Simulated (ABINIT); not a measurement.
# Quasiparticle gap of MgO (P6_3/mmc) in ABINIT, part 3 of 3

Aim: the G0W0 gap of MgO (P6_3/mmc) on LDA, step by step.

ABINIT 10.8.3; LDA and many-body steps on it, plane waves. Known limits of the many-body steps: not at the basis limit; coarse k mesh.

So far. Step 4 (Empty states on the mesh, 3×3×4 mesh, 175 bands): On this mesh the gap is 3.366 eV. Step 5 (Screening, 3×3×4 mesh, 167 bands, screening to 179.6 eV): Local fields lower ε∞ by 7 %. On a Γ-centred mesh this coarse the value itself is usually too large, while a short band sum pulls it down.

### 6. Self-energy, 3×3×4 mesh, 167 bands, screening to 179.6 eV

The self-energy is evaluated for the states that the input lists, and the levels follow from it, in one-shot runs by the linearised quasiparticle equation.

This step: G0W0 on LDA, plane waves, norm-conserving pseudopotentials.

run.abi

```
acell 3*1.0 Angstrom
rprim 
  3.486377862706 0.000000000024 0.000000000000
  -1.743188931373 3.019291796283 0.000000000000
  0.000000000000 0.000000000000 4.178041220000
ntypat 2
znucl 12 8
natom 4
typat 1 1 2 2
xred 
  0.666666666667 0.333333333333 0.750000000000
  0.333333333333 0.666666666667 0.250000000000
  0.666666666667 0.333333333333 0.250000000000
  0.333333333333 0.666666666667 0.750000000000
pp_dirpath "pseudos"
pseudos "Mg.upf, O.upf"
ecut 38
ngkpt 3 3 4
nshiftk 1
shiftk 0 0 0
kptopt 1
chksymbreak 0
istwfk *1
occopt 1
irdwfk 1
optdriver 4
nband 167
gwcalctyp 0
ecutsigx 38
symsigma 1
nkptgw 9
kptgw 
  0.0000000000 0.0000000000 0.0000000000
  0.3333333333 0.0000000000 0.0000000000
  0.3333333333 0.3333333333 0.0000000000
  0.0000000000 0.0000000000 0.2500000000
  0.3333333333 0.0000000000 0.2500000000
  0.3333333333 0.3333333333 0.2500000000
  0.0000000000 0.0000000000 0.5000000000
  0.3333333333 0.0000000000 0.5000000000
  0.3333333333 0.3333333333 0.5000000000
bdgw 
  11 32
  11 32
  11 32
  11 32
  11 32
  11 32
  11 32
  11 32
  11 32
ecuteps 6.6
irdscr 1
ppmodel 1
indata_prefix "in"
outdata_prefix "out"
tmpdata_prefix "tmp"
```

Launch:

```bash
$ OMP_NUM_THREADS=1 mpirun -n 4 abinit run.abi > log
```

Numbers of over 12 decimals in the logs are rounded to 6 here.

The log of the run:

```text
.Version 10.8.3 of ABINIT. v10.8.2 released Aug 2026.

 Symmetries : space group P6_3/m m c (#194); Bravais hP (primitive hexag.)
[... echo of the input left out ...]
== DATASET  1 ==================================================================
-   mpi_nproc: 4, omp_nthreads: 1 (-1 if OMP is not activated)

--- !DatasetInfo
iteration_state: {dtset: 1, }
dimensions: {natom: 4, nkpt: 9, mband: 167, nsppol: 1, nspinor: 1, nspden: 1, mpw: 3333, }
cutoff_energies: {ecut:  38.0, pawecutdg:  -1.0, }
electrons: {nelect:   3.20000000E+01, charge:   0.00000000E+00, occopt:   1.00000000E+00, tsmear:   1.00000000E-02, }

 SIGMA: Calculation of the GW corrections

 Based on a program developped by R.W. Godby, V. Olevano, G. Onida, and L. Reining.
 Incorporated in ABINIT by V. Olevano, G.-M. Rignanese, and M. Torrent.
.Using double precision arithmetic ; gwpc =  8

[... cell and pseudopotentials left out ...]
--------------------------------------------------------------------------------

 ==== K-mesh for the wavefunctions ====
 Number of points in the irreducible wedge :     9
[... list of points left out ...]
 Together with 24 symmetry operations and time-reversal symmetry
 yields    36 points in the full Brillouin Zone.

 ==== Q-mesh for screening function ====
 Number of points in the irreducible wedge :     9
[... list of points left out ...]
 Together with 24 symmetry operations and time-reversal symmetry
 yields    36 points in the full Brillouin Zone.

 vcoul_init : cutoff-mode = AUXILIARY_FUNCTION
 q-points for optical limit:   1
     1)      0.000010    0.000020    0.000030
 setmesh: FFT mesh size selected  =    36x   36x   48
          total number of points  =        62208

 Number of electrons calculated from density =   32.0000; Expected =   32.0000
 average of density, n =  0.107820
 r_s =    1.3034
 omega_plasma =   31.6742 [eV]

 === KS Band Gaps ===
  >>>> For spin  1
   Minimum direct gap =   3.3664 [eV], located at k-point      :   0.0000  0.0000  0.0000
   Fundamental gap    =   3.3664 [eV], Top of valence bands at :   0.0000  0.0000  0.0000
                                       Bottom of conduction at :   0.0000  0.0000  0.0000
 SIGMA fundamental parameters:
 PLASMON POLE MODEL  1
 number of plane-waves for SigmaX                 3327
 number of plane-waves for SigmaC and W            225
 number of plane-waves for wavefunctions          3327
 number of bands                                   167
 number of independent spin polarizations            1
 number of spinorial components                      1
 number of k-points in IBZ                           9
 number of q-points in IBZ                           9
 number of symmetry operations                      24
 number of k-points in BZ                           36
 number of q-points in BZ                           36
 number of frequencies for dSigma/dE                 9
 frequency step for dSigma/dE [eV]                0.25
 number of omega for Sigma on real axis              0
 max omega for Sigma on real axis  [eV]           0.00
 zcut for avoiding poles [eV]                     0.10

 EPSILON^-1 parameters (SCR file):
 dimension of the eps^-1 matrix on file            225
 dimension of the eps^-1 matrix used               225
 number of plane-waves for wavefunctions          3327
 number of bands                                   167
 number of q-points in IBZ                           9
 number of frequencies                               2
 number of real frequencies                          1
 number of imag frequencies                          1

 matrix elements of self-energy operator (all in [eV])

 Perturbative Calculation

--- !SelfEnergy_ee
iteration_state: {dtset: 1, }
kpoint     : [   0.000,    0.000,    0.000, ]
spin       : 1
KS_gap     :    3.366
QP_gap     :    5.698
Delta_QP_KS:    2.332
data: !SigmaeeData |
     Band     E0 <VxcDFT>   SigX SigC(E0)      Z dSigC/dE  Sig(E)    E-E0       E
       11  -0.742 -16.525 -22.627   4.083   0.796  -0.257 -18.131  -1.607  -2.348
       12   1.184 -18.378 -24.179   4.023   0.796  -0.256 -19.794  -1.416  -0.232
       13   1.184 -18.378 -24.179   4.023   0.796  -0.256 -19.794  -1.416  -0.232
       14   2.123 -18.920 -24.451   3.879   0.799  -0.251 -20.240  -1.320   0.803
       15   2.123 -18.920 -24.451   3.879   0.799  -0.251 -20.240  -1.320   0.803
       16   2.920 -19.927 -25.206   3.810   0.801  -0.249 -21.103  -1.177   1.743
       17   6.286 -11.373  -6.894  -3.133   0.858  -0.165 -10.218   1.155   7.442
       18  12.186 -10.863  -5.032  -3.971   0.864  -0.158  -9.257   1.606  13.793
       19  14.991 -13.547  -7.060  -4.269   0.826  -0.211 -11.715   1.832  16.823
       20  15.233 -10.622  -4.325  -4.204   0.856  -0.168  -8.830   1.792  17.024
[...]
--- !SelfEnergy_ee
iteration_state: {dtset: 1, }
kpoint     : [   0.333,    0.000,    0.000, ]
spin       : 1
KS_gap     :    6.675
QP_gap     :    9.377
Delta_QP_KS:    2.702
data: !SigmaeeData |
     Band     E0 <VxcDFT>   SigX SigC(E0)      Z dSigC/dE  Sig(E)    E-E0       E
[...]
--- !SelfEnergy_ee
iteration_state: {dtset: 1, }
kpoint     : [   0.333,    0.333,    0.000, ]
spin       : 1
KS_gap     :    8.046
QP_gap     :   10.847
Delta_QP_KS:    2.801
data: !SigmaeeData |
     Band     E0 <VxcDFT>   SigX SigC(E0)      Z dSigC/dE  Sig(E)    E-E0       E
[...]
--- !SelfEnergy_ee
iteration_state: {dtset: 1, }
kpoint     : [   0.000,    0.000,    0.250, ]
spin       : 1
KS_gap     :    5.385
QP_gap     :    7.933
Delta_QP_KS:    2.548
data: !SigmaeeData |
     Band     E0 <VxcDFT>   SigX SigC(E0)      Z dSigC/dE  Sig(E)    E-E0       E
[...]
--- !SelfEnergy_ee
iteration_state: {dtset: 1, }
kpoint     : [   0.333,    0.000,    0.250, ]
spin       : 1
KS_gap     :    6.768
QP_gap     :    9.453
Delta_QP_KS:    2.684
data: !SigmaeeData |
     Band     E0 <VxcDFT>   SigX SigC(E0)      Z dSigC/dE  Sig(E)    E-E0       E
[...]
--- !SelfEnergy_ee
iteration_state: {dtset: 1, }
kpoint     : [   0.333,    0.333,    0.250, ]
spin       : 1
KS_gap     :    8.247
QP_gap     :   11.034
Delta_QP_KS:    2.787
data: !SigmaeeData |
     Band     E0 <VxcDFT>   SigX SigC(E0)      Z dSigC/dE  Sig(E)    E-E0       E
[...]
--- !SelfEnergy_ee
iteration_state: {dtset: 1, }
kpoint     : [   0.000,    0.000,    0.500, ]
spin       : 1
KS_gap     :    7.649
QP_gap     :   10.412
Delta_QP_KS:    2.763
data: !SigmaeeData |
     Band     E0 <VxcDFT>   SigX SigC(E0)      Z dSigC/dE  Sig(E)    E-E0       E
[...]
--- !SelfEnergy_ee
iteration_state: {dtset: 1, }
kpoint     : [   0.333,    0.000,    0.500, ]
spin       : 1
KS_gap     :    7.883
QP_gap     :   10.622
Delta_QP_KS:    2.739
data: !SigmaeeData |
     Band     E0 <VxcDFT>   SigX SigC(E0)      Z dSigC/dE  Sig(E)    E-E0       E
[...]
--- !SelfEnergy_ee
iteration_state: {dtset: 1, }
kpoint     : [   0.333,    0.333,    0.500, ]
spin       : 1
KS_gap     :    8.382
QP_gap     :   11.115
Delta_QP_KS:    2.732
data: !SigmaeeData |
     Band     E0 <VxcDFT>   SigX SigC(E0)      Z dSigC/dE  Sig(E)    E-E0       E
[...]
28  24.312 -10.459  -3.323  -4.995   0.822  -0.217  -8.699   1.760  26.072
       29  26.193 -12.061  -4.217  -5.428   0.798  -0.254 -10.135   1.927  28.119
       30  26.193 -12.061  -4.217  -5.428   0.798  -0.254 -10.135   1.927  28.119
       31  28.932 -11.789  -3.987  -5.398   0.831  -0.203  -9.791   1.998  30.929
       32  28.932 -11.789  -3.987  -5.398   0.831  -0.203  -9.791   1.998  30.929

 New Fermi energy :        1.687730E-01 Ha ,    4.592547E+00 eV

 === QP Band Gaps ===
  >>>> For spin  1
   Minimum direct gap =   5.6983 [eV], located at k-point      :   0.0000  0.0000  0.0000
   Fundamental gap    =   5.6983 [eV], Top of valence bands at :   0.0000  0.0000  0.0000
                                       Bottom of conduction at :   0.0000  0.0000  0.0000

== END DATASET(S) ==============================================================
================================================================================

 -outvars: echo values of variables after computation  --------
           etotal      0.0000000000E+00
            nband         167
             nkpt           9
          spgroup         194
 [... the other variables as echoed above ...]

 Calculation completed.
```

Run time: 4.2 min. Hardware: 4 MPI ranks of Arm Neoverse V2, shared host; peak memory 1.4 GiB; 17 min of CPU time.

Numbers from this step:

```yaml
g0w0_gap_on_the_mesh: 5.699 eV
starting_gap_on_the_mesh: 3.366 eV
k_of_the_valence_top: 0, 0, 0
k_of_the_conduction_bottom: 0, 0, 0
z_at_the_valence_top: 0.801
z_at_the_conduction_bottom: 0.858
least_direct_g0w0_gap_on_the_computed_points: 5.699 eV
```

The gap on the mesh goes from 3.37 eV to 5.70 eV, a correction of +2.33 eV.

Limits: finite bands, cutoff and mesh; coarse k mesh. v1 is the top filled band, c1 the lowest empty one. Levels before and after the correction, in eV, zero at the valence-band top of each column:

|  | conduction bottom | valence top |
| --- | --- | --- |
| Kohn-Sham | 3.37 | 0.00 |
| G0W0 | 5.70 | 0.00 |

|  | level | energy (eV) |
| --- | --- | --- |
| Kohn-Sham | Γ v4 | -1.736 |
| Kohn-Sham | Γ v3-v2 | -0.797 |
| Kohn-Sham | Γ v1 | 0.000 |
| Kohn-Sham | Γ c1 | 3.366 |
| Kohn-Sham | Γ c2 | 9.266 |
| Kohn-Sham | Γ c3 | 12.071 |
| Kohn-Sham | Γ c4 | 12.313 |
| G0W0 | Γ v4 | -1.975 |
| G0W0 | Γ v3-v2 | -0.940 |
| G0W0 | Γ v1 | 0.000 |
| G0W0 | Γ c1 | 5.699 |
| G0W0 | Γ c2 | 12.050 |
| G0W0 | Γ c3 | 15.080 |
| G0W0 | Γ c4 | 15.281 |

### 7. Where the time went

Times are wall times on 4 MPI ranks of Arm Neoverse V2, shared host, good to a factor of about two.

| step | time | share | memory (GiB) |
| --- | --- | --- | --- |
| ground state | 18 s | 4 % | 0.32 |
| bands along the symmetry lines | 19 s | 5 % | 0.35 |
| empty states on the mesh | 82 s | 20 % | 2.6 |
| screening | 37 s | 9 % | 0.98 |
| self-energy | 4.2 min | 62 % | 1.4 |

### 8. Results

```json
{"LDA gap": "3.37 eV, direct", "G0W0 gap on the mesh": "5.70 eV", "GW settings": "3×3×4 mesh, 167 bands, screening to 179.6 eV, Godby-Needs plasmon pole", "known limits": "not at the basis limit; coarse k mesh"}
```

In words: G0W0 moves the gap on the mesh from 3.37 eV to 5.70 eV (+2.33 eV), with Z of 0.80 and 0.86 at the edges. Local fields lower the RPA ε∞ on this mesh from 3.24 to 3.00; a Γ-centred mesh this coarse tends to raise both, most where the direct gap is narrow, while a short band sum lowers them. The dearest step here is «self-energy». Bands and cutoff are finite, so the gap is not at the basis limit. The miss can reach some tenths of an eV and take either sign; the mesh is an error of its own. The 3×3×4 mesh is coarse for this cell, which bears on the long-range parts of exchange and screening.

[Paths, hosts, dates, memory and timing lines, banners, echoed tables and standing remarks are left out of the program output.]

[Logs are printed without paths, hosts, clocks, repeated set-up lines and the standing remarks that a program may print on its own settings, such as how far it seeks lower states.]

[Runs of the session that timed out or met a known fault of the program may be left out.]

[Hosts, paths, dates, database ids (printed as entryN), source tags and the programs' standing remarks are cut or masked in the printed files.]

[G0W0 gaps are taken among the corrected bands and points alone; a level outside them can change the order at an edge.]

[Where the unnamed code stands beside ABINIT at settings called matched, ABINIT's density can come from a denser mesh and the files from another edition; pairs whose starting gaps differed by over 0.03 eV were left out, so agreement reads better than it is.]
